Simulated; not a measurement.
**Band gap of P (layers cut from the bulk crystal) from density functionals to GW**

Which level of theory is worth its cost for the gap of P (layers cut from the bulk crystal)?

Calculated with an electronic-structure code; density functionals, hybrids and G0W0, plane waves, PAW.

Report form: the programs' logs are mostly left out.

In doubt: masses and optical values from hybrid runs of this build are listed as unsure (step 7), which bears on the screening that GW takes from such a start.

### 1. The starting structure

The cell holds 4 atoms: 4 P. Its edges and angles: a = 4.439 Å, b = 3.297 Å, c = 27.400 Å, α = 90.0°, β = 90.0°, γ = 90.0°. It derives from P. Vacuum lies along c.

The structure was relaxed with PBE-D3(BJ). The runs that relaxed it are not among those shown. The default PAW set here is soft_2. Its files were made with PBE. The Coulomb interaction is cut off across the vacuum.

### 2. PBE on the 4×6×1 mesh

The cheap functional maps the bands first; the places of the edges decide which points the dearer methods must see.

This step: DFT, PBE, plane waves, PAW.

Input file input.yaml:

```yaml
crystal:
  lattice:
    - [4.4390622987, 0.0, 0.0]
    - [0.0, 3.2970572555, 0.0]
    - [0.0, 0.0, 27.4]
  atoms:
    - { symbol: P, position: [0.4175124655, 0.3983795, 0.4612794121] }
    - { symbol: P, position: [0.0824875345, 0.8983795, 0.4612794121] }
    - { symbol: P, position: [0.9175124655, 0.8983795, 0.5387205879] }
    - { symbol: P, position: [0.5824875345, 0.3983795, 0.5387205879] }
  periodic: [true, true, false]
kpoints:
  mp_grid: { grid: [4, 6, 1] }
  band_path:
    path: [[0, 0, 0], [0.5, 0, 0], [0.5, 0.5, 0], [0, 0.5, 0], [0, 0, 0]]
    npoints: 10
hamiltonian:
  xc: pbe
scf:
  occupations: { method: fermi_dirac, width: 0.02 }
  n_extra_bands: 5
output:
  eigenvalues: true
  write_density: true
  write_potential: true
  elf: true
  volumetric_format: npy
```

Launch:

```bash
$ dft run input.yaml --threads 2 --pin off --max-ram 92160MiB --backend cuda --events-out ev --progress --plain --runs-dir out --devices 1 --max-vram 13GiB  # rebuilt from the run's record
```

It took 3.4 s on 1 × NVIDIA H100 80GB HBM3 (shared by 6 runs) with 2 threads of AMD EPYC 7R13 (Zen 3), shared host; peak memory 1 GiB; 3.1 s of CPU time.

This step gave:

| Item | Value |
| --- | --- |
| filled bands | 10 |
| gap | 0.7338 eV |
| valence top at | k = (0.000, 0.050, 0.000) |
| conduction bottom at | Γ |
| least direct gap | 0.7351 eV |
| cell height | 27.4 Å |
| thickness between outer atoms | 2.122 Å |
| ionisation potential (top face) | 4.909 eV |
| electron affinity (top face) | 4.175 eV |

The gap is indirect, with the least direct gap 0.001 eV higher.

### 3. r2SCAN on the 6×8×1 mesh

The meta-GGA depends on the orbitals through the kinetic-energy density, which usually opens the gap somewhat.

This step: DFT, r2SCAN, plane waves, PAW.

input.yaml, the sections that differ from step 2:

```yaml
kpoints:
  mp_grid: { grid: [6, 8, 1] }
  band_path:
    path:
      - [0.0, 0.0, 0.0]
      - [0.5, 0.0, 0.0]
      - [0.5, 0.5, 0.0]
      - [0.0, 0.5, 0.0]
      - [0.0, 0.05, 0.0]
    npoints: 1
hamiltonian:
  xc: r2scan
scf:
  occupations: { method: fixed }
  n_extra_bands: 5
# crystal, output: as in step 2
```

Wall time 6.3 s (1 × NVIDIA H100 80GB HBM3 (shared by 6 runs) with 2 threads); peak memory 1.5 GiB.

This step gave:

* gap: 0.9024 eV
* valence top at: k = (0.000, 0.050, 0.000)
* conduction bottom at: Γ
* least direct gap: 0.9026 eV
* cell height: 27.40 Å
* thickness between outer atoms: 2.122 Å
* ionisation potential (top face): 5.088 eV
* electron affinity (top face): 4.185 eV

The gap stands +0.17 eV against PBE.

### 4. HSE06 on the 4×6×1 mesh

HSE06 mixes in a quarter of exact exchange at short range. Exchange couples all pairs of k points, which makes a full band path dear, so levels are read on the mesh and at chosen points.

This step: DFT, HSE06, plane waves, PAW.

input.yaml, as its differences from that of step 3:

```diff
@@ -12,3 +12,3 @@
 kpoints:
-  mp_grid: { grid: [6, 8, 1] }
+  mp_grid: { grid: [4, 6, 1] }
   band_path:
@@ -22,3 +22,3 @@
 hamiltonian:
-  xc: r2scan
+  xc: hse06
 scf:
@@ -26,7 +26,4 @@
   n_extra_bands: 5
+  convergence: { dr2_threshold: 1.0e-10 }
 output:
   eigenvalues: true
-  write_density: true
-  write_potential: true
-  elf: true
-  volumetric_format: npy
```

Run time: 17 s. Hardware: 1 × NVIDIA H100 80GB HBM3 (shared by 6 runs) with 2 threads; peak memory 1.8 GiB; 19 s of CPU time.

Numbers from this step:

- gap: 1.410 eV
- valence top at: Γ
- conduction bottom at: Γ
- least direct gap: 1.410 eV
- ionisation potential (top face): 5.350 eV
- electron affinity (top face): 3.941 eV

The gap stands +0.68 eV against PBE.

### 5. PBE0 on the 4×6×1 mesh

PBE0 keeps its quarter of exact exchange at all distances, which suits crystals with ε∞ near 4 best.

This step: DFT, PBE0, plane waves, PAW.

input.yaml, as its differences from that of step 4:

```diff
@@ -22,3 +22,3 @@
 hamiltonian:
-  xc: hse06
+  xc: pbe0
 scf:
@@ -26,3 +26,2 @@
   n_extra_bands: 5
-  convergence: { dr2_threshold: 1.0e-10 }
 output:
```

Run time: 32 s. Hardware: 1 × NVIDIA H100 80GB HBM3 (shared by 6 runs) with 2 threads; peak memory 1.8 GiB.

This step gave:

```
gap                             : 2.096 eV
valence top at                  : Γ
conduction bottom at            : Γ
least direct gap                : 2.096 eV
ionisation potential (top face) : 5.698 eV
electron affinity (top face)    : 3.602 eV
```

The gap stands +1.36 eV against PBE.

### 6. G0W0@PBE, 6×8×1 mesh, 651 empty bands, screening to 80 eV

Now the one-shot GW correction: screening in the RPA, then the self-energy of the levels asked for.

This step: G0W0 on PBE, plane waves, PAW.

Input file input.yaml:

```yaml
crystal:
  lattice:
    - [4.4390622987, 0.0, 0.0]
    - [0.0, 3.2970572555, 0.0]
    - [0.0, 0.0, 27.4]
  atoms:
    - { symbol: P, position: [0.4175124655, 0.3983795, 0.4612794121] }
    - { symbol: P, position: [0.0824875345, 0.8983795, 0.4612794121] }
    - { symbol: P, position: [0.9175124655, 0.8983795, 0.5387205879] }
    - { symbol: P, position: [0.5824875345, 0.3983795, 0.5387205879] }
  periodic: [true, true, false]
kpoints:
  mp_grid: { grid: [6, 8, 1] }
hamiltonian:
  xc: pbe
scf:
  occupations: { method: fixed }
  convergence: { dr2_threshold: 1.0e-10 }
gw:
  n_empty_bands: 651
  ecut_chi: 80.0
  qp_bands: [v2, c2]
  qp_kpoints: band_edges
  screening: { model: contour_deformation }
```

Elapsed: 47 s, on 1 × NVIDIA H100 80GB HBM3 (shared by 6 runs) with 2 threads; peak memory 4.1 GiB.

This step gave:

- bands summed: 661
- plane waves in the screening matrix: 653
- G0W0 gap on the mesh: 1.511 eV
- k of the valence top: 0, 0, 0
- k of the conduction bottom: 0, 0, 0
- starting gap on the mesh: 0.7369 eV
- least direct G0W0 gap on the computed points: 1.511 eV

The gap on the mesh goes from 0.74 eV to 1.51 eV, a correction of +0.77 eV. Between the two edge states, bare exchange in place of the xc potential would open the gap by 4.92 eV, and correlation takes back 4.14 eV.

### 7. G0W0@HSE06, 6×8×1 mesh, 302 empty bands, screening to 48 eV

One-shot GW remembers its start. Another functional's orbitals and levels show by how much. Bands and cutoff are not those of the step before, so part of the change comes from them.

This step: G0W0 on HSE06, plane waves, PAW.

input.yaml, as its differences from that of step 6:

```diff
@@ -14,9 +14,8 @@
 hamiltonian:
-  xc: pbe
+  xc: hse06
 scf:
   occupations: { method: fixed }
-  convergence: { dr2_threshold: 1.0e-10 }
 gw:
-  n_empty_bands: 651
-  ecut_chi: 80.0
+  n_empty_bands: 302
+  ecut_chi: 48.0
   qp_bands: [v2, c2]
```

The job ended after 3.2 min (1 × NVIDIA H100 80GB HBM3 (shared by 6 runs) with 2 threads; peak memory 2.8 GiB).

This step gave:

```
bands summed                                 : 312
plane waves in the screening matrix          : 309
G0W0 gap on the mesh                         : 1.960 eV
k of the valence top                         : 0, 0, 0
k of the conduction bottom                   : 0, 0, 0
starting gap on the mesh                     : 1.395 eV
least direct G0W0 gap on the computed points : 1.960 eV
```

Against the run with 6×8×1 mesh, 651 empty bands, screening to 80 eV on PBE, the gap moves by +0.45 eV, while the start moved by +0.66 eV.

### 8. All levels together

Times are wall times on 1 × NVIDIA H100 80GB HBM3 (shared by 6 runs) with 2 threads of AMD EPYC 7R13 (Zen 3), shared host, good to a factor of about two. G0W0 rows are gaps on the mesh, lowered by the amount that the mesh misses the start's edges, a rough step that assumes the same correction there, and left as they are where G0W0 moved an edge. Each GW time includes its own self-consistent start, and the row with a band path holds that path's cost.

| level | mesh | empty bands, cutoff | gap (eV) | least direct gap (eV) | time |
| --- | --- | --- | --- | --- | --- |
| PBE | 4×6×1 | - | 0.73 | 0.74 | 3.4 s |
| r2SCAN | 6×8×1 | - | 0.90 | 0.90 | 6.3 s |
| HSE06 | 4×6×1 | - | 1.41 | 1.41 | 17 s |
| PBE0 | 4×6×1 | - | 2.10 | 2.10 | 32 s |
| G0W0@PBE | 6×8×1 | 651, 80 eV | 1.51 | - | 47 s |
| G0W0@HSE06 | 6×8×1 | 302, 48 eV | 1.96 | - | 3.2 min |

### 9. What came out

```yaml
pbe: 0.73 eV
r2scan: 0.90 eV
hse06: 1.41 eV
pbe0: 2.10 eV
g0w0_pbe: 1.51 eV (661 bands)
g0w0_hse06: 1.96 eV (312 bands)
how_g0w0_is_read: gap on the mesh, lowered by the amount that the mesh misses the start's edges, a rough step that assumes the same correction there
known_limits: not at the basis limit; coarse mesh for a sheet
```

**Reading.** The lowest rung within 0.25 eV of G0W0@PBE is HSE06 (1.41 eV), though that yardstick moves with the start of G0W0. Of the functionals, HSE06 lies nearest G0W0@PBE (−0.10 eV), at 0.36 times its time. The G0W0 values span 0.45 eV over their starting points, which themselves span 0.66 eV; the highest and lowest are at different counts of bands, so the spread is not like for like. PBE0 lies 0.69 eV above HSE06, from the long-range exchange that HSE06 screens away. The G0W0 rows differ in bands and cutoff, so their differences hold a basis part of either sign. Bands and cutoff are finite, so the gap is not at the basis limit. The miss can reach some tenths of an eV and take either sign; the mesh is an error of its own. The mesh in the plane is coarse for a sheet; gap and any exciton binding can still move on denser ones.

[Paths, hosts, dates, memory and timing lines, banners, echoed tables and standing remarks are left out of the program output.]

[Logs are printed without paths, hosts, clocks, repeated set-up lines and the standing remarks that a program may print on its own settings, such as how far it seeks lower states.]

[Runs of the session that timed out or met a known fault of the program may be left out.]

[Cells called generated may have been cut or substituted from an entry of the Crystallography Open Database or the Materials Project.]

[Hosts, paths, dates, database ids (printed as entryN), source tags and the programs' standing remarks are cut or masked in the printed files.]
